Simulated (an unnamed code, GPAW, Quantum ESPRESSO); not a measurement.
**Angle-resolved view of monolayer CdCl2**

Aim: the bands that angle-resolved photoemission would see on monolayer CdCl2, and the vacuum level. Spin–orbit coupling is left out of the bands unless a step names it.

Calculated with the unnamed code, Quantum ESPRESSO 7.5 and GPAW 26.7.0; DFT, LDA, plane-wave PAW, default files, scalar-relativistic, in the first sound run; inputs show where later runs differ.

**1. The structure**

It takes space group P-4m2 (No. 115, tetragonal). Conventional cell: a = 4.077 Å, b = 4.077 Å, c = 5.347 Å, α = 90.00°, β = 90.00°, γ = 90.00°. Nearest to Cd lie 4 Cl at 2.49 Å. Nearest to Cl lie 2 Cd at 2.49 Å. Farther neighbours and most contacts between anions are not listed.

**2. The crystal that the slab is cut from**

The crystal itself, as given and without relaxation, is the reference for what the surface changes.

File input.yaml:

```yaml
crystal:
  lattice:
    - [4.07707569, 0.0, 0.0]
    - [0.0, 4.07707569, 0.0]
    - [0.0, 0.0, 5.34655553]
  atoms:
    - { symbol: Cd, position: [0.5, 0.5, 0.5] }
    - { symbol: Cl, position: [0.5, 0.0, 0.76885136] }
    - { symbol: Cl, position: [0.0, 0.5, 0.23114864] }
kpoints:
  mp_grid: { grid: [8, 8, 6] }
scf:
  occupations: { method: fermi_dirac, width: 0.02 }
  n_extra_bands: 12
hamiltonian:
  xc: lda
  pseudopotentials: { kind: paw }
output:
  forces: true
  stress: true
  efg: { contact_densities: true }
  dos:
    projected: true
    de: 0.05
    e_range: [-30, 12]
    nscf_kmesh: { grid: [10, 10, 8] }
```

Started as:

```
$ dft run input.yaml --threads 4 --pin off --max-ram 12288MiB --backend cpu --events-out ev --progress --plain --runs-dir out
```

Numbers of over 12 decimals in the logs are rounded to 6 here.

The program printed:

```text
scf.n_extra_bands = 12 over 17 filled bands (N_el = 34.0): the run solves 29 bands
Cd: output.efg is read without spin–orbit coupling, which moves field gradients at and beside such atoms by some per cent and up to a factor of two; PAW files take it under magnetization.noncollinear and magnetization.spin_orbit
Engine: dft, aarch64-unknown-linux-gnu
Pseudopotentials: kind: paw
Pseudopotential: Cd, paw, valence charge 20, recommended cutoff 420 eV (normal), Cd.paw
Pseudopotential: Cl, paw, valence charge 7, recommended cutoff 420 eV (normal), Cl.paw
Functional definition: SPW92
  exchange = slater_x
  correlation = pw_c
Crystal: 3 atoms, lattice volume = 88.873 Å³
Basis set: ecut = 420 eV, 1753 PW (Γ)
Bands: 29, of which v1, the nominal top of the filled ones, is band 17 counted from 1 (16 counted from 0)
Symmetry: 8 space group operations
Space group: P-4m2 (ITA 115), of the structure as read, at distance tolerance 4.5e-5 Å
k-points: 60 of 384 (time reversal used)
Non-local potential: Cd, projectors of the file, l = 0: 3, l = 1: 2, l = 2: 2, l = 3: 1
Non-local potential: Cl, projectors of the file, l = 0: 2, l = 1: 2, l = 2: 2
PAW form: soft (Blöchl's): semilocal exchange-correlation on the pseudo side does not see the compensation charge
PAW frozen core: Cd, regenerated for the run's functional, and the local potential with it (the file was generated under x = pbe(κ = 0.804, μ = 0.219515), c = pbe(β = 0.066725))
PAW frozen core: Cl, regenerated for the run's functional, and the local potential with it (the file was generated under x = pbe(κ = 0.804, μ = 0.219515), c = pbe(β = 0.066725))
PAW one-centre angular grid: Cd, 590 points (default); XC on 64 Gauss nodes
PAW one-centre angular grid: Cl, 110 points (default); XC on 64 Gauss nodes
Initial density: superposition of atomic densities (neutral atoms: chi_scale 0, normalization atom), corrected by the library's trained network
Initial wavefunctions: pseudopotential atomic-orbital guess
Functional: x = slater, c = lda
SCF iter   1: F=—  HF=-10208.825772 eV  |F-HF|=—  |Δ(HF+E_count)|=         —  Δρ=7.33e-3  dr2=4.81e-2  ethr=1.77e-3  ⟨swp⟩=6.0  Hψ=8370  notcnv=0  defer=45
preconditioner: auto → Resta (q_TF=auto, 2.325 Å⁻¹)  ε∞=2.6  [insulator: Δε(μ)=2.605 eV  Ē_g=15.664 eV  σ=0.020 eV  W_gap=1.00  n_scr=18 (ndim 8)  ℏωp=20.1 eV  f_vac=0.191  D(μ)=0.00/eV (n_scr^D=0)  ε∞_Penn≈2.6]
SCF iter   2: F=—  HF=-10208.812082 eV  |F-HF|=—  |Δ(HF+E_count)|=   1.37e-2  Δρ=3.01e-3  dr2=6.70e-3  ethr=1.42e-4  ⟨swp⟩=3.0  Hψ=3303  notcnv=0  defer=291
SCF iter   3: F=—  HF=-10208.810172 eV  |F-HF|=—  |Δ(HF+E_count)|=   1.91e-3  Δρ=8.29e-4  dr2=4.63e-4  ethr=1.97e-5  ⟨swp⟩=2.0  Hψ=1837  notcnv=0  defer=291
SCF iter   4: F=—  HF=-10208.810113 eV  |F-HF|=—  |Δ(HF+E_count)|=   5.95e-5  Δρ=2.20e-4  dr2=4.76e-5  ethr=1.36e-6  ⟨swp⟩=2.9  Hψ=2469  notcnv=0  defer=291
SCF iter   5: F=—  HF=-10208.810073 eV  |F-HF|=—  |Δ(HF+E_count)|=   3.93e-5  Δρ=6.22e-5  dr2=3.60e-6  ethr=1.40e-7  ⟨swp⟩=2.2  Hψ=2174  notcnv=0  defer=291
SCF iter   6: F=—  HF=-10208.810076 eV  |F-HF|=—  |Δ(HF+E_count)|=   2.82e-6  Δρ=1.19e-5  dr2=1.56e-7  ethr=1.06e-8  ⟨swp⟩=2.8  Hψ=2255  notcnv=0  defer=291
SCF iter   7: F=-10208.810076 eV  HF=-10208.810076 eV  |F-HF|=5.22e-9  |Δ(HF+E_count)|=   8.45e-8  Δρ=2.46e-6  dr2=6.23e-9  ethr=2.94e-10  ⟨swp⟩=9.3  Hψ=7708  notcnv=0
SCF 1 converged in 7 iterations: F = -10208.810076 eV  dr2 = 6.23e-9
  greatest PAW one-centre occupation: 1.000 electrons in one spin orbital (limit 2), on the Cd atom at site 0 (counted from 0), in its partial waves of l = 0
NSCF: frozen V_eff on 105 k-points
SCF converged after 7 iterations
Free energy (F): -10208.810076 eV
Harris-Foulkes:  -10208.810076 eV  (|F-HF|=5.22e-9)
Internal energy: -10208.810076 eV  (E = F + TS)
E sigma→0 (E₀):  -10208.810076 eV
Fermi energy:    3.203706 eV
--- Per-component energies (eV) ---
  E_band       = -636.659889
  E_kinetic    = 824.219289
  E_local      = -5143.985226  (includes V_loc(G=0)·N_el)
  E_nonlocal   = 102.720334
  E_hartree    = 2290.407360
  E_xc         = -384.636594
  E_vxc        = -460.756648  (∫ρ·V_xc dr)
  E_paw        = -5199.025029  (= ΣΔE_a)
  E_vpaw       = -539.674459  (= ΣTr[D̂ρ^β])
  E_aug_tail   = 0.000211  (compensation charges beyond the density's cutoff)
  E_ewald      = -2699.657975
  E_core_change = 1.147552  (= ΣΔE_core)
  E_smearing   = -0.000000  (= −TS)
  E_closure    = -0.000000  (closes the sum)
  Σ components = -10208.810076   (vs F -10208.810076, Δ=0.00e0)
--- Forces (eV/Å), atoms counted from 1 ---
  atom   1  Cd    -0.00000000     0.00000000     0.00000000
  atom   2  Cl     0.00000000     0.00000000    -0.31421749
  atom   3  Cl     0.00000000    -0.00000000     0.31421749
  max |Σ_I F_I| component: 1.63e-16 eV/Å
--- Stress (GPa, compression-positive) ---
       -2.997800       0.000000       0.000000
        0.000000      -2.997800      -0.000000
        0.000000      -0.000000      -2.628550
  P = ⅓ Tr σ = -2.8747 GPa (-28.747 kbar)
--- PAW observables at the nuclei: V_zz in 10²¹ V/m², potentials from the cell's mean, atoms counted from 1 ---
  atom   1  Cd V_zz =    +2.048740   η = 0.0000   by run symmetry: allowed
            electrostatic potential = -7699.855362 V   contact ρ = 1031694.883621 e/Å³
  atom   2  Cl V_zz =   -13.547270   η = 0.7803   by run symmetry: allowed
            electrostatic potential = -1773.151340 V   contact ρ = 23906.843485 e/Å³
  atom   3  Cl V_zz =   -13.547270   η = 0.7803   by run symmetry: allowed
            electrostatic potential = -1773.151340 V   contact ρ = 23906.843485 e/Å³
--- Band table (eV; the first three rows and the last of 60) ---
  k-point 0: bands = [... 13 lower, 0.4951, 1.7429, 1.8348, 1.8348, 4.5451, 7.5778, 9.7865, 11.1808, ... 8 higher]
  k-point 1: bands = [... 13 lower, 0.5550, 1.5327, 1.7674, 1.7674, 4.8853, 7.6209, 9.9222, 11.2146, ... 8 higher]
  k-point 2: bands = [... 13 lower, 0.6999, 1.1647, 1.6076, 1.6076, 5.5914, 7.5952, 10.3185, 11.2925, ... 8 higher]
  k-point 59: bands = [... 13 lower, 0.4046, 0.4046, 0.7096, 1.1263, 7.7564, 9.1861, 9.1861, 11.6371, ... 8 higher]
```

It took 9.1 s on 4 threads of Arm Neoverse V1, shared host; peak memory 0.49 GiB; 34 s of CPU time.

This step gave:

| Item | Value |
| --- | --- |
| free energy | -10208.8101 eV |
| Fermi energy | 3.204 eV |
| symmetry operations | 8 |
| pressure | -2.875 GPa |
| gap on the k-mesh | 2.710 eV |
| zero of energy | valence-band maximum |
| share of occupied states in no projected shell | 0.0076 of the occupied states in the window |

This run's widths, added to any smearing of the DOS itself: Gaussian 0.1 eV, Lorentzian 0.2 eV. The intensity by binding energy, zero at the valence-band maximum; values in % of the maximum within 13 eV:

```
binding energy (eV)  21.2 eV  40.8 eV  1253.6 eV  1486.7 eV  5950 eV
                 -1     1.77   0.0845      0.181      0.174    0.163
                  0     29.6    0.777       2.35       2.22     1.81
                  1     80.8     2.57       6.88       6.55     5.54
                  2     34.7    0.979       2.89       2.75     2.60
                  3     17.5    0.744       2.13       2.13     4.51
                  4     2.15    0.446      0.593      0.592    0.802
                  5     1.10     1.23       1.27       1.27     1.29
                  6     14.8     33.5       33.6       33.6     33.2
                  7     3.49     6.43       6.47       6.46     6.30
                  8    0.519    0.801      0.824      0.825    0.852
                  9    0.244    0.310      0.339      0.341    0.405
                 10    0.152    0.171      0.215      0.220    0.340
                 11    0.108    0.123      0.214      0.225    0.493
                 12        -    0.160      0.496      0.538     1.56
                 13        -     6.26       28.4       31.2     99.2
                 14        -    0.157      0.602      0.657     2.03
```

Maxima picked by a test of local sharpness, so broad peaks and shoulders can be missing; peaks within 0.45 eV of a curve's cut are left out. Valence peaks, by row:

```
photon energy (eV)  binding energy (eV)  height (% of the maximum within 13 eV)  main shell  its share (%)
              21.2                6.278                                   43.88       Cd 4d           83.5
              21.2                3.328                                   24.56       Cl 3p          98.89
              21.2                1.028                                    81.8       Cl 3p          99.09
              21.2               0.3281                                     100       Cl 3p           99.5
              40.8                13.03                                   7.186       Cl 3s          77.66
              40.8                6.228                                     100       Cd 4d          99.81
              1254                13.03                                   32.73       Cl 3s          94.41
              1254                6.228                                     100       Cd 4d          98.92
              1254                1.028                                   6.977       Cl 3p          73.94
              1254               0.3281                                   7.608       Cl 3p          83.24
              1487                13.03                                    35.9       Cl 3s           94.8
              1487                6.228                                     100       Cd 4d          98.87
              1487                1.028                                   6.634       Cl 3p          72.44
              1487               0.3281                                    7.18       Cl 3p          82.17
              5950                13.03                                   114.2       Cl 3s          97.15
              5950                6.228                                   97.89       Cd 4d          97.15
              5950                3.328                                   6.561       Cd 5s          63.56
              5950                1.028                                   5.611       Cl 3p          63.41
              5950               0.3281                                   5.753       Cl 3p          75.91
```

Recipe: projected DOS times atomic cross section and asymmetry factor (linear light, 30° from the polarisation), occupied states only, Fermi edge at 300 K, a Lorentzian width of 0.2 eV growing by 0 eV per eV of binding energy, and a resolution of 0.1 eV. Curves are cut 10 eV under the photon energy, above any shell that the free atom's threshold puts out of reach, or at the lower edge of the window: 11.2 eV at 21.2 eV, 14.9 eV at 40.8 eV, 14.9 eV at 1253.6 eV, 14.9 eV at 1486.7 eV and 14.9 eV at 5950 eV. Matrix elements of the solid and inelastic losses aren't modelled, nor non-dipole terms, which matter above 3 keV.

Share of each shell in the spectrum's area (%), by photon energy:

```
shell  21.2 eV  40.8 eV  1253.6 eV  1486.7 eV  5950 eV
Cd 5s      0.0      0.1        0.7        0.8      4.0
Cd 4d     12.2     93.7       71.6       71.0     49.8
Cl 3s      0.0      3.6       15.4       16.8     39.9
Cl 3p     87.7      2.6       12.2       11.3      6.1
```

[end of part 1 of 7]

[Logs are printed without paths, hosts, clocks, repeated set-up lines and the standing remarks that a program may print on its own settings, such as how far it seeks lower states.]

[Hosts, paths, dates, database ids (printed as entryN), source tags and the programs' standing remarks are cut or masked in the printed files.]

[Maps of the electrostatic potential energy from the unnamed code leave out the sawtooth potential of an applied field or a dipole correction, so their vacuum need not be flat; work functions include it.]
